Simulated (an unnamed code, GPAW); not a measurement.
# Accuracy in the optics of InS3I (model structure), part 2 of 2

Aim: to see which settings the spectrum of InS3I (model structure) depends on. The structure is a model built here, which may or may not match a known phase. It was built so: All O replaced by S and Tl replaced by In in the R3m structure of TlIO3. The cell is first relaxed with the unnamed code.

GPAW 26.7.0; DFT, revPBE, plane-wave PAW (GPAW data sets), scalar-relativistic, RPA, optical limit.

So far, electronic dielectric constant ε∞, mean over x, y and z (by symmetry where fewer were run): step 5 (dielectric function, RPA) 7.06.

### Step 9. ALDA kernel

The adiabatic LDA kernel adds short-range exchange and correlation to the response; in crystals it binds no excitons.

This step: DFT, revPBE, plane-wave PAW (GPAW data sets), scalar-relativistic, linear-response TDDFT with the ALDA kernel, optical limit (GPAW 26.7.0).

Contents of df.py:

```python
from gpaw.response.df import DielectricFunction

df = DielectricFunction('full.gpw', frequencies={'type': 'nonlinear', 'domega0': 0.03, 'omega2': 8},
                        ecut=30,
                        eta=0.1,
                        nbands=48,
                        txt='df.txt')
for direction in ['x']:
    df.get_dielectric_function(xc='ALDA', direction=direction, filename=f'df_{direction}.csv')
```

On the command line:

```
$ OMP_NUM_THREADS=1 python df.py
```

Numbers of over 12 decimals in the logs are rounded to 6 here.

Output:

```text
Using integrator: PointIntegrator
NonLinearFrequencyDescriptor(from 0.000 to 31.274 eV, 399 points)
Nonperiodic BCs:  [False False False]
Using integrator: PointIntegrator
NonLinearFrequencyDescriptor(from 0.000 to 31.274 eV, 399 points)
Nonperiodic BCs:  [False False False]

Calculating chi0 body with:
    Ground state adapter containing:
    Number of spins: 1
    Number of kpoints: 216
    Number of irreducible kpoints: 68
    Number of completely occupied states: 19
    Number of partially occupied states: 19

    Linear response parametrization:
    q_c: [0.0, 0.0, 0.0]
[...]
Calculating chi0 optical extensions with:
    Ground state adapter containing:
    Number of spins: 1
    Number of kpoints: 216
    Number of irreducible kpoints: 68
    Number of completely occupied states: 19
    Number of partially occupied states: 19

    Linear response parametrization:
    Number of frequency points: 399
    Planewave cutoff: 30.0
    Number of bands: 48
    Number of planewaves: 69
    Broadening (eta): 0.1
Integrating chi0 head and wings.

Symmetries of q_c:
    Direct symmetries (Uq -> q): 2
    Indirect symmetries (TUq -> q): 2
In total 4 allowed symmetries.

68 groups of equivalent kpoints. 68.518519% reduction.

Integral kind: spectral function wings
```

Numbers from this step:

| Property | Result |
| --- | --- |
| electronic dielectric constant ε∞ along x | 8.86 |

The Im ε has structure finer than the step of the table below, so its rows give means over 0.5 eV, whole bins alone (the curve runs from 0 to 10.7 eV). Peaks (eV: height): base run 1.52: 7.25, 4.29: 5.28, 5.82: 3.64, 8.21: 3.26; ALDA kernel 1.52: 7.65, 4.29: 6.19, 5.82: 4.35, 8.03: 3.97.

The runs together. Im ε against photon energy; means over each step:

```tsv
photon energy (eV)	base run	ALDA kernel
0.5	0.284	0.296
1.0	2.90	3.01
1.5	6.73	7.08
2.0	6.64	6.74
2.5	5.84	5.88
3.0	4.74	4.90
3.5	3.23	3.60
4.0	3.98	4.79
4.5	4.81	5.38
5.0	3.66	3.82
5.5	2.75	3.23
6.0	3.41	3.77
6.5	1.82	1.90
7.0	1.83	2.20
7.5	2.12	2.61
8.0	2.66	3.48
8.5	2.75	2.94
9.0	2.59	2.77
9.5	2.04	2.14
10.0	1.82	1.86
```

ε∞ along x goes from 8.44 to 8.86.

### Step 10. Local-field cutoff, 130 eV

The size of the dielectric matrix is changed.

This step: DFT, revPBE, plane-wave PAW (GPAW data sets), scalar-relativistic, RPA, optical limit (GPAW 26.7.0).

Contents of df.py:

```python
from gpaw.response.df import DielectricFunction

df = DielectricFunction('full.gpw', frequencies={'type': 'nonlinear', 'domega0': 0.03, 'omega2': 8},
                        ecut=130,
                        eta=0.1,
                        nbands=48,
                        txt='df.txt')
for direction in ['z']:
    df.get_dielectric_function(xc='RPA', direction=direction, filename=f'df_{direction}.csv')
```

On the command line:

```
$ OMP_NUM_THREADS=1 python df.py
```

Output:

```text
Using integrator: PointIntegrator
NonLinearFrequencyDescriptor(from 0.000 to 31.274 eV, 399 points)
Nonperiodic BCs:  [False False False]
Using integrator: PointIntegrator
NonLinearFrequencyDescriptor(from 0.000 to 31.274 eV, 399 points)
Nonperiodic BCs:  [False False False]

Calculating chi0 body with:
    Ground state adapter containing:
    Number of spins: 1
    Number of kpoints: 216
    Number of irreducible kpoints: 68
    Number of completely occupied states: 19
    Number of partially occupied states: 19

    Linear response parametrization:
    q_c: [0.0, 0.0, 0.0]
[...]
Calculating chi0 optical extensions with:
    Ground state adapter containing:
    Number of spins: 1
    Number of kpoints: 216
    Number of irreducible kpoints: 68
    Number of completely occupied states: 19
    Number of partially occupied states: 19

    Linear response parametrization:
    Number of frequency points: 399
    Planewave cutoff: 130.0
    Number of bands: 48
    Number of planewaves: 649
    Broadening (eta): 0.1
Integrating chi0 head and wings.

Symmetries of q_c:
    Direct symmetries (Uq -> q): 2
    Indirect symmetries (TUq -> q): 2
In total 4 allowed symmetries.

68 groups of equivalent kpoints. 68.518519% reduction.

Integral kind: spectral function wings
```

Read-outs, printed or worked out from the files:

```
electronic dielectric constant ε∞ along z : 4.270
```

The Im ε has structure finer than the step of the table below, so its rows give means over 0.25 eV, whole bins alone (the curve runs from 0 to 10.7 eV). Peaks (eV: height): base run 1.314: 2.42, 5.416: 6.35, 8.578: 2.59; local-field cutoff, 130 eV 1.314: 2.39, 5.466: 6.38, 8.578: 2.60.

The runs together. The Im ε by photon energy; means over each step:

```tsv
photon energy (eV)	base run	local-field cutoff, 130 eV
0.25	0.0335	0.0327
0.50	0.0850	0.0827
0.75	0.221	0.213
1.00	1.02	0.975
1.25	2.30	2.25
1.50	1.74	1.75
1.75	0.877	0.878
2.00	0.936	0.931
2.25	1.20	1.21
2.50	1.38	1.38
2.75	1.55	1.51
3.00	1.74	1.73
3.25	1.36	1.41
3.50	1.29	1.31
3.75	1.33	1.34
4.00	1.62	1.57
4.25	1.78	1.70
4.50	2.10	1.99
4.75	2.30	2.15
5.00	3.29	2.92
5.25	5.43	4.75
5.50	5.58	5.89
5.75	3.16	3.74
6.00	1.96	2.22
6.25	1.23	1.36
6.50	0.967	1.01
6.75	1.42	1.51
7.00	1.19	1.25
7.25	1.08	1.10
7.50	1.25	1.26
7.75	1.28	1.29
8.00	1.51	1.52
8.25	1.62	1.62
8.50	2.30	2.25
8.75	2.21	2.29
9.00	1.84	1.74
9.25	1.70	1.64
9.50	1.64	1.60
9.75	1.76	1.75
10.00	1.60	1.64
10.25	1.46	1.45
10.50	1.67	1.67
```

ε∞ along z goes from 4.30 to 4.27.

### Step 11. Runs side by side

Missteps, static runs and runs along another axis are left out of this table.

The runs compared:

```tsv
no.	run	electronic dielectric constant ε∞ along x
1	dielectric function, RPA	8.44
2	fewer bands	8.035
3	long-range kernel, α = 0.5 with scissors of 1 eV	7.925
4	ALDA kernel	8.86
```

### Step 12. Summary of results

| Item | Value |
| --- | --- |
| electronic dielectric constant ε∞, mean over x, y and z (by symmetry where fewer were run) (RPA) | 7.06 |

ε∞, missteps apart, moves most in “long-range kernel, α = 0.5 with scissors of 1 eV, E ∥ x” (-6 %), “ALDA kernel, E ∥ x” (+5 %) and “fewer bands, E ∥ x” (-5 %). It changes by under 1 % in “local-field cutoff, 130 eV, E ∥ z”. On the mesh the gap is 0.71 eV and the least direct gap 0.73 eV. Across the runs of step 11 the electronic dielectric constant ε∞ along x runs from 7.92 (long-range kernel, α = 0.5 with scissors of 1 eV) to 8.86 (ALDA kernel). In the base spectrum excitons and phonon-assisted transitions are missing; revPBE gaps are as a rule too small, which pulls the onset down and ε∞ up. Long-range and bootstrap kernels model the attraction of electron and hole only roughly. Spin-orbit coupling is left out although heavy atoms are present. The curves end at 11 eV, about where the summed bands run out. The cell grew by 16 % in the relaxation, which can come from the guessed start or, where layers or molecules are weakly bound, from the missing dispersion term; a larger cell lowers ε. In the base run the sum runs over mesh points 0.19 Å⁻¹ apart with no interpolation, so peaks are partly noise of the mesh; over so small a direct gap single mesh points weigh heavily, so ε∞, n and their changes from run to run can be far off. Besides steps told in other documents, this task had 1 run with a known fault of program or setting; those not told in a step above aren't shown.

[Machine, clock and banner lines and Python warnings are left out of the logs.]

[Logs are printed without paths, hosts, clocks, repeated set-up lines and the standing remarks that a program may print on its own settings, such as how far it seeks lower states.]

[Hosts, paths, dates, database ids (printed as entryN), source tags and the programs' standing remarks are cut or masked in the printed files.]
